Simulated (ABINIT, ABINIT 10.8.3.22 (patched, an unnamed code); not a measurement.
**RbH (Fm-3m): G0W0 on several meshes in ABINIT**

Aim: the GW shift of RbH (Fm-3m) against the k mesh.

Method: LDA and many-body steps on it, plane waves, in ABINIT 10.8.3.22 (patched build).

Most raw output is cut from this account.

The database entry behind the starting cell differs from later determinations by our own check (0.1 to 0.3 % short, probably kX units), so it need not match the best structure at ambient conditions.

### 1. Starting point

It takes space group Fm-3m (No. 225, cubic). Conventional cell: a = 6.037 Å, b = 6.037 Å, c = 6.037 Å, α = 90.00°, β = 90.00°, γ = 90.00°. Nearest to Rb lie 6 H at 3.02 Å. Nearest to H lie 6 Rb at 3.02 Å. Farther neighbours are not listed.

The cell and positions come from the Crystallography Open Database and are kept as given unless a step says otherwise.

### 2. Empty states on the mesh, 4×4×4 mesh, 141 bands

This step: ABINIT 10.8.3.22 (patched build); DFT, LDA, plane waves, norm-conserving pseudopotentials.

The sums over transitions need many empty states on a uniform mesh; this step solves for them.

Contents of run.abi:

```
acell 3*1.0 Angstrom
rprim 
  0.000000000000 3.018500000000 3.018500000000
  3.018500000000 0.000000000000 3.018500000000
  3.018500000000 3.018500000000 0.000000000000
ntypat 2
znucl 37 1
natom 2
typat 1 2
xred 
  0.000000000000 0.000000000000 0.000000000000
  0.500000000000 0.500000000000 0.500000000000
pp_dirpath "pseudos"
pseudos "Rb.upf, H.upf"
ecut 31
ngkpt 4 4 4
nshiftk 1
shiftk 0 0 0
kptopt 1
chksymbreak 0
iscf -2
irdden 1
istwfk *1
nband 141
nbdbuf 12
tolwfr 1e-09
nstep 60
prtvol 0
indata_prefix "in"
outdata_prefix "out"
tmpdata_prefix "tmp"
```

Run with:

```bash
abinit run.abi > log
```

Wall time 99 s (1 MPI rank of Arm Neoverse V1, shared host); peak memory 0.12 GiB.

Numbers from this step:

```
gap                                                           : 2.536 eV
k of the valence top                                          : 0.5, 0, 0
k of the conduction bottom                                    : 0.5, 0, 0
least direct gap                                              : 2.536 eV
k points computed                                             : 8
lowest point of the top converged band, above the valence top : 92.3685 eV
```

On this mesh the gap is 2.536 eV.

The density comes from a self-consistent run that is not shown.

### 3. Screening, 4×4×4 mesh, 55 bands, screening to 114.3 eV

The RPA dielectric matrix is built and inverted for each q.

This step: RPA screening on LDA, plane waves, norm-conserving pseudopotentials.

Changes to run.abi since step 2:

```diff
@@ -20,10 +20,11 @@
 chksymbreak 0
-iscf -2
-irdden 1
 istwfk *1
-nband 141
-nbdbuf 12
-tolwfr 1e-09
-nstep 60
-prtvol 0
+occopt 1
+irdwfk 1
+optdriver 3
+nband 55
+ecuteps 4.2
+inclvkb 2
+awtr 1
+symchi 1
 indata_prefix "in"
```

Run with:

```bash
abinit run.abi > log
```

Elapsed: 16 s, on 1 MPI rank; peak memory 0.23 GiB.

This step gave:

```
ε∞ with local fields, on this mesh, along the program's q direction : 2.900
the same without local fields                                       : 3.318
plasma frequency                                                    : 15.83 eV
plane waves in the screening matrix                                 : 169
```

Local fields lower ε∞ by 13 %.

### 4. 4×4×4

The self-energy is evaluated for the states that the input lists, and the levels follow from it, in one-shot runs by the linearised quasiparticle equation.

This step: G0W0 on LDA, plane waves, norm-conserving pseudopotentials.

Changes to run.abi since step 3:

```diff
@@ -23,8 +23,17 @@
 irdwfk 1
-optdriver 3
+optdriver 4
 nband 55
+gwcalctyp 0
+ecutsigx 31
+symsigma 1
+nkptgw 2
+kptgw 
+  0.5000000000 0.0000000000 0.0000000000
+  0.0000000000 0.0000000000 0.0000000000
+bdgw 
+  3 8
+  2 9
 ecuteps 4.2
-inclvkb 2
-awtr 1
-symchi 1
+irdscr 1
+ppmodel 1
 indata_prefix "in"
```

Run with:

```bash
abinit run.abi > log
```

Elapsed: 14 s, on 1 MPI rank; peak memory 0.25 GiB.

This step gave:

- G0W0 gap on the points computed: 5.018 eV
- starting gap on the mesh: 2.536 eV
- k of the valence top: 0.5, 0, 0
- k of the conduction bottom: 0.5, 0, 0
- Z at the valence top: 0.782
- Z at the conduction bottom: 0.836
- least direct G0W0 gap on the computed points: 5.018 eV

The gap on the mesh goes from 2.54 eV to 5.02 eV, a correction of +2.48 eV.

### 5. Empty states on the mesh, 6×6×6 mesh, 59 bands

This step: DFT, LDA, plane waves, norm-conserving pseudopotentials.

Changes to run.abi since step 4:

```diff
@@ -15,3 +15,3 @@
 ecut 31
-ngkpt 4 4 4
+ngkpt 6 6 6
 nshiftk 1
@@ -20,20 +20,10 @@
 chksymbreak 0
+iscf -2
+irdden 1
 istwfk *1
-occopt 1
-irdwfk 1
-optdriver 4
-nband 55
-gwcalctyp 0
-ecutsigx 31
-symsigma 1
-nkptgw 2
-kptgw 
-  0.5000000000 0.0000000000 0.0000000000
-  0.0000000000 0.0000000000 0.0000000000
-bdgw 
-  3 8
-  2 9
-ecuteps 4.2
-irdscr 1
-ppmodel 1
+nband 59
+nbdbuf 4
+tolwfr 1e-09
+nstep 60
+prtvol 0
 indata_prefix "in"
```

Run with:

```bash
abinit run.abi > log
```

Run time: 59 s. Hardware: 1 MPI rank; peak memory 0.1 GiB.

This step gave:

```yaml
gap: 2.536 eV
k_of_the_valence_top: 0.5, 0, 0
k_of_the_conduction_bottom: 0.5, 0, 0
least_direct_gap: 2.536 eV
k_points_computed: 16
lowest_point_of_the_top_converged_band_above_the_valence_top: 44.60 eV
```

On this mesh the gap is 2.536 eV.

### 6. Screening, 6×6×6 mesh, 55 bands, screening to 114.3 eV

This step: RPA screening on LDA, plane waves, norm-conserving pseudopotentials.

Changes to run.abi since step 5:

```diff
@@ -20,10 +20,11 @@
 chksymbreak 0
-iscf -2
-irdden 1
 istwfk *1
-nband 59
-nbdbuf 4
-tolwfr 1e-09
-nstep 60
-prtvol 0
+occopt 1
+irdwfk 1
+optdriver 3
+nband 55
+ecuteps 4.2
+inclvkb 2
+awtr 1
+symchi 1
 indata_prefix "in"
```

Run with:

```bash
abinit run.abi > log
```

It took 1.7 min on 1 MPI rank; peak memory 0.39 GiB.

This step gave:

```
ε∞ with local fields, on this mesh, along the program's q direction : 2.792
the same without local fields                                       : 3.203
plasma frequency                                                    : 15.83 eV
plane waves in the screening matrix                                 : 169
```

### 7. 6×6×6

This step: G0W0 on LDA, plane waves, norm-conserving pseudopotentials.

Changes to run.abi since step 6:

```diff
@@ -23,8 +23,17 @@
 irdwfk 1
-optdriver 3
+optdriver 4
 nband 55
+gwcalctyp 0
+ecutsigx 31
+symsigma 1
+nkptgw 2
+kptgw 
+  0.5000000000 0.0000000000 0.0000000000
+  0.0000000000 0.0000000000 0.0000000000
+bdgw 
+  3 8
+  2 9
 ecuteps 4.2
-inclvkb 2
-awtr 1
-symchi 1
+irdscr 1
+ppmodel 1
 indata_prefix "in"
```

Run with:

```bash
abinit run.abi > log
```

Elapsed: 30 s, on 1 MPI rank; peak memory 0.43 GiB.

This step gave:

| Quantity | Value |
| --- | --- |
| G0W0 gap on the points computed | 5.046 eV |
| starting gap on the mesh | 2.536 eV |
| k of the valence top | 0.5, 0, 0 |
| k of the conduction bottom | 0.5, 0, 0 |
| Z at the valence top | 0.782 |
| Z at the conduction bottom | 0.838 |
| least direct G0W0 gap on the computed points | 5.046 eV |

Against G0W0 in ABINIT (4×4×4 mesh, 55 bands, screening to 114.3 eV, Godby-Needs plasmon pole), the gap moves by +0.028 eV.

### 8. The runs together

Times are wall times on 1 MPI rank of Arm Neoverse V1, shared host, good to a factor of about two. A run's time includes the screening step that it read.

| run | mesh | bands | screening cutoff (eV) | DFT gap (eV) | gap on the mesh (eV) | direct (eV) | ε∞ used | time |
| --- | --- | --- | --- | --- | --- | --- | --- | --- |
| 4×4×4 | 4×4×4 | 55 | 114.3 | 2.536 | 5.018 | 5.018 | 2.90 | 30 s |
| 6×6×6 | 6×6×6 | 55 | 114.3 | 2.536 | 5.046 | 5.046 | 2.79 | 2.2 min |

### 9. Results

* 4×4×4: 5.018 eV
* 6×6×6: 5.046 eV
* known limits: not at the basis limit; no spin-orbit coupling

In words: 6×6×6: +0.028 eV against 4×4×4. Bands and cutoff are finite, so the gap is not at the basis limit. The miss can reach some tenths of an eV and take either sign; the mesh is an error of its own. In the G0W0 runs levels were corrected at 2 k points alone, so a gap called «on the mesh» is the least over those, and an edge elsewhere would be missed. The many-body steps are scalar-relativistic: spin-orbit coupling is not in them.

[Paths, hosts, dates, memory and timing lines, banners, echoed tables and standing remarks are left out of the program output.]

[Logs are printed without paths, hosts, clocks, repeated set-up lines and the standing remarks that a program may print on its own settings, such as how far it seeks lower states.]

[Runs of the session that timed out or met a known fault of the program may be left out.]

[Hosts, paths, dates, database ids (printed as entryN), source tags and the programs' standing remarks are cut or masked in the printed files.]

[G0W0 gaps are taken among the corrected bands and points alone; a level outside them can change the order at an edge.]

[Where the unnamed code stands beside ABINIT at settings called matched, ABINIT's density can come from a denser mesh and the files from another edition; pairs whose starting gaps differed by over 0.03 eV were left out, so agreement reads better than it is.]
